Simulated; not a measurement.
# Li2ZrN2 (model structure): what the settings do to the optical spectrum

How far do the settings move the optical read-outs of Li2ZrN2 (model structure)? The structure is a model built here, which may or may not match a known phase.

Calculated with an electronic-structure code; DFT, PBE, plane-wave PAW, default files, scalar-relativistic, independent-particle optical response without local fields.

Most raw output is cut from this account.

## (1) Set-up

The cell holds 5 atoms: 1 Zr, 2 N and 2 Li. Its edges and angles: a = 5.202 Å, b = 3.003 Å, c = 33.125 Å, α = 90.0°, β = 90.0°, γ = 150.0°. All Na replaced by Li in a single layer of Na2ZrN2. Vacuum lies along c. The height across the vacuum is the one that the program set for its solve, not the one typed.

Structure file:

```cif
data_structure
_symmetry_space_group_name_H-M 'P 1'
_symmetry_Int_Tables_number 1
_cell_length_a 5.2021
_cell_length_b 3.0035
_cell_length_c 33.1248
_cell_angle_alpha 90.000
_cell_angle_beta 90.000
_cell_angle_gamma 150.000
_cell_volume 258.78
loop_
_atom_site_label
_atom_site_type_symbol
_atom_site_fract_x
_atom_site_fract_y
_atom_site_fract_z
_atom_site_occupancy
Zr1 Zr 0.00000 0.00000 0.32018 1
N2 N 0.66667 0.00000 0.35170 1
N3 N 0.33333 0.00000 0.28865 1
Li4 Li 0.33333 0.00000 0.39055 1
Li5 Li 0.66667 0.00000 0.24980 1
```

## (2) Relaxation

The structure was built or cut out here, so it is relaxed before any spectrum is computed.

This step: DFT, PBE, plane-wave PAW, default files, scalar-relativistic, relaxation.

File input.yaml:

```yaml
crystal:
  lattice:
    - [5.20213125, 0.0, 0.0]
    - [-2.60106563, 1.50172594, 0.0]
    - [0.0, 0.0, 21.21167736]
  atoms:
    - { symbol: Zr, position: [0.0, 0.0, 0.5] }
    - { symbol: "N", position: [0.66666667, 0.0, 0.54923224] }
    - { symbol: "N", position: [0.33333333, 0.0, 0.45076776] }
    - { symbol: Li, position: [0.33333333, 0.0, 0.60990181] }
    - { symbol: Li, position: [0.66666667, 0.0, 0.39009819] }
  periodic: [true, true, false]
kpoints:
  mp_grid: { grid: [17, 17, 1] }
scf:
  occupations: { method: fermi_dirac, width: 0.05 }
hamiltonian:
  xc: pbe
  pseudopotentials: { kind: paw }
output:
  forces: true
  stress: true
relax:
  f_tol: 0.02
  max_steps: 50
  cell: {}
```

Started as:

```console
$ dft run input.yaml --threads 4 --pin off --max-ram 8192MiB --backend cpu --events-out ev --progress --plain --runs-dir out
```

Elapsed: 23 s, on 4 threads of Intel Xeon Platinum 8375C at 2.90GHz (Ice Lake), shared host; peak memory 0.97 GiB; 84 s of CPU time.

With the open boundary the program solves in a cell lengthened to 33.1 Å along the normal; volumes below are of that cell.

Relaxation path:

```
step  energy less that of the first step (eV)  largest force component (eV/Å)  volume (Å³)
   1                                   0.0000                          6.1994       258.78
   2                                  -2.3127                          1.4517       284.59
   3                                  -2.5636                          0.4606       298.61
   4                                  -2.5934                          0.0652       297.76
   5                                  -2.5954                          0.0391       300.37
   6                                  -2.5956                          0.0134       300.31
  7*                                  -2.6385                          0.0176       300.31
   8                                  -2.6390                          0.0016       301.93
   9                                  -2.6390                          0.0005       302.07
 10*                                  -2.6396                          0.0004       302.07
```

Relaxation steps marked * repeat the geometry before them on a plane-wave basis chosen anew for their cell, so energy and pressure can jump there.

Forces are held to the 12 operations that the run works with; a distortion that breaks them can't arise in this run.

```
cell as run  before  after  change
      a (Å)   5.202  5.620  +8.0 %
      b (Å)   3.003  3.245  +8.0 %
```

The atoms that moved most (Å, along periodic axes as changes of fractional coordinates times the final cell, across vacuum about the mean position):

```
atom     dx     dy      dz  length
 Li5  0.000  0.000   0.239   0.239
 Li4  0.000  0.000  -0.239   0.239
  N2  0.000  0.000   0.186   0.186
  N3  0.000  0.000  -0.186   0.186
```

The relaxed structure:

```cif
data_structure
_symmetry_space_group_name_H-M 'P 1'
_symmetry_Int_Tables_number 1
_cell_length_a 5.6205
_cell_length_b 3.2450
_cell_length_c 33.1248
_cell_angle_alpha 90.000
_cell_angle_beta 90.000
_cell_angle_gamma 150.000
_cell_volume 302.07
loop_
_atom_site_label
_atom_site_type_symbol
_atom_site_fract_x
_atom_site_fract_y
_atom_site_fract_z
_atom_site_occupancy
Zr1 Zr 0.00000 0.00000 0.32018 1
N2 N 0.66667 0.00000 0.35731 1
N3 N 0.33333 0.00000 0.28305 1
Li4 Li 0.33333 0.00000 0.38334 1
Li5 Li 0.66667 0.00000 0.25701 1
```

The relaxation ends with a largest force component of 4.3e-4 eV/Å.

## (3) Spectrum

With the density converged, the vertical transitions are summed over the zone.

This step: DFT, PBE, plane-wave PAW, default files, scalar-relativistic, independent-particle optical response without local fields.

File input.yaml:

```yaml
crystal:
  lattice:
    - [5.6204857503, 9.4e-09, 0.0]
    - [-2.8102428778, 1.6224944758, 0.0]
    - [0.0, 0.0, 19.18]
  atoms:
    - { symbol: Zr, position: [0.0, 0.0, 0.5] }
    - { symbol: "N", position: [0.6666666667, 0.0, 0.5641271231] }
    - { symbol: "N", position: [0.3333333333, 0.0, 0.4358728769] }
    - { symbol: Li, position: [0.3333333333, 0.0, 0.6090903812] }
    - { symbol: Li, position: [0.6666666667, 0.0, 0.3909096188] }
kpoints:
  mp_grid: { grid: [16, 16, 1] }
scf:
  occupations: { method: fixed }
hamiltonian:
  xc: pbe
  pseudopotentials: { kind: paw }
output:
  optics:
    e_range: [0, 10]
    de: 0.05
    sigma: 0.1
    nscf_kmesh: { grid: [24, 24, 1] }
    bands: { spectra_wanted_up_to: 10 }
```

The job ended after 19 s (4 threads; peak memory 1.3 GiB).

Read-outs, printed or worked out from the files:

- static polarisability along x: 3.827 Å
- onset (0.5 % absorbance, or the direct gap if higher): 2.285 eV
- strongest absorbance peak: 7.690 eV
- peak absorbance: 22.28 %
- least direct gap on the mesh: 0.9173 eV
- bands summed: 41
- spectra valid up to: 14.44 eV
- program's estimate of the k-sum error in Im epsilon: 0.08 %
- electrons in the f-sum: 16.26

The absorbance of the free sheet, E ∥ x or y has structure finer than the step of the table below, so its rows give means over 0.25 eV, whole bins alone (the curve runs from 0 to 10 eV). Peaks (eV: height): 2.750: 15.7, 7.700: 22.3, 8.650: 17.8, 9.500: 12.9.

The absorbance of the free sheet, E ∥ x or y by photon energy; means over each step:

```
photon energy (eV)  absorbance of the free sheet, E ∥ x or y (%)
              0.50                                             0
              0.75                                       0.00266
              1.00                                        0.0324
              1.25                                        0.0291
              1.50                                        0.0452
              1.75                                        0.0990
              2.00                                         0.175
              2.25                                         0.582
              2.50                                          6.97
              2.75                                          14.1
              3.00                                          9.70
              3.25                                          9.93
              3.50                                          9.15
              3.75                                          7.16
              4.00                                          6.32
              4.25                                          5.71
              4.50                                          5.28
              4.75                                          5.83
              5.00                                          6.22
              5.25                                          8.18
              5.50                                          7.75
              5.75                                          7.27
              6.00                                          8.65
              6.25                                          8.98
              6.50                                          7.61
              6.75                                          7.42
              7.00                                          10.6
              7.25                                          14.5
              7.50                                          17.8
              7.75                                          21.7
              8.00                                          18.2
              8.25                                          13.6
              8.50                                          15.6
              8.75                                          15.9
              9.00                                          11.1
              9.25                                         10.00
              9.50                                          12.1
              9.75                                          8.49
```

## (4) Functional LDA

The cell stays as it is, so only the potential changes with the functional.

This step: DFT, LDA, plane-wave PAW, default files, scalar-relativistic, independent-particle optical response without local fields.

Changes to input.yaml since step 3:

```diff
@@ -16,3 +16,3 @@
 hamiltonian:
-  xc: pbe
+  xc: lda
   pseudopotentials: { kind: paw }
```

It took 19 s on 4 threads; peak memory 1.3 GiB; 73 s of CPU time.

Numbers from this step:

```
static polarisability along x                         : 3.922 Å
onset (0.5 % absorbance, or the direct gap if higher) : 2.290 eV
strongest absorbance peak                             : 7.658 eV
peak absorbance                                       : 22.72 %
least direct gap on the mesh                          : 0.9940 eV
bands summed                                          : 40
spectra valid up to                                   : 14.09 eV
electrons in the f-sum                                : 16.23
```

The absorbance of the free sheet has structure finer than the step of the table below, so its rows give means over 0.5 eV, whole bins alone (the curve runs from 0 to 10 eV). Peaks (eV: height): base run 2.75: 15.7, 7.70: 22.3, 8.65: 17.8, 9.50: 12.9; functional LDA 2.70: 16.5, 7.65: 22.7, 8.70: 17.8, 9.50: 12.4.

The runs together. The absorbance of the free sheet by photon energy; means over each step:

```
photon energy (eV)  base run (%)  functional LDA (%)
               0.5        2.4e-5                   0
               1.0        0.0254              0.0153
               1.5        0.0502              0.0380
               2.0         0.188               0.206
               2.5          7.30                8.51
               3.0          10.8                10.8
               3.5          8.95                8.50
               4.0          6.33                6.27
               4.5          5.44                5.46
               5.0          6.51                6.76
               5.5          7.79                7.79
               6.0          8.47                8.81
               6.5          7.90                7.65
               7.0          10.8                10.1
               7.5          18.0                19.3
               8.0          17.8                17.3
               8.5          15.5                15.3
               9.0          11.5                11.6
               9.5          11.0                10.8
```

The static polarisability goes from 3.83 to 3.92 Å, the least direct gap goes from 0.917 to 0.994 eV, the onset goes from 2.28 to 2.29 eV and the strongest peak goes from 7.69 to 7.66 eV, at about the same cost.

## (5) Summary of results

| Item | Value |
| --- | --- |
| static polarisability along x | 3.83 Å |
| onset (0.5 % absorbance, or the direct gap if higher) | 2.28 eV |
| strongest absorbance peak | 7.69 eV |
| peak absorbance | 22.3 % |

What this shows: The static polarisability moves in “functional LDA” (+2 %). The absorbance passes 0.5 % only at 2.28 eV, 1.37 eV above the least direct gap: the lowest transitions are weak or forbidden for this polarisation, or few states take part. Excitons and phonon-assisted transitions are missing, and so are local fields; PBE gaps are as a rule too small, which pulls the onset down and the polarisability up. In the base run ε includes the program's bounded estimate of what the bands above those summed add. In the base run the cell is 19.2 Å high, and the in-plane polarisability is (ε − 1) times that height over 4π; a run in another cell uses its own height.

[Logs are printed without paths, hosts, clocks, repeated set-up lines and the standing remarks that a program may print on its own settings, such as how far it seeks lower states.]

[Hosts, paths, dates, database ids (printed as entryN), source tags and the programs' standing remarks are cut or masked in the printed files.]
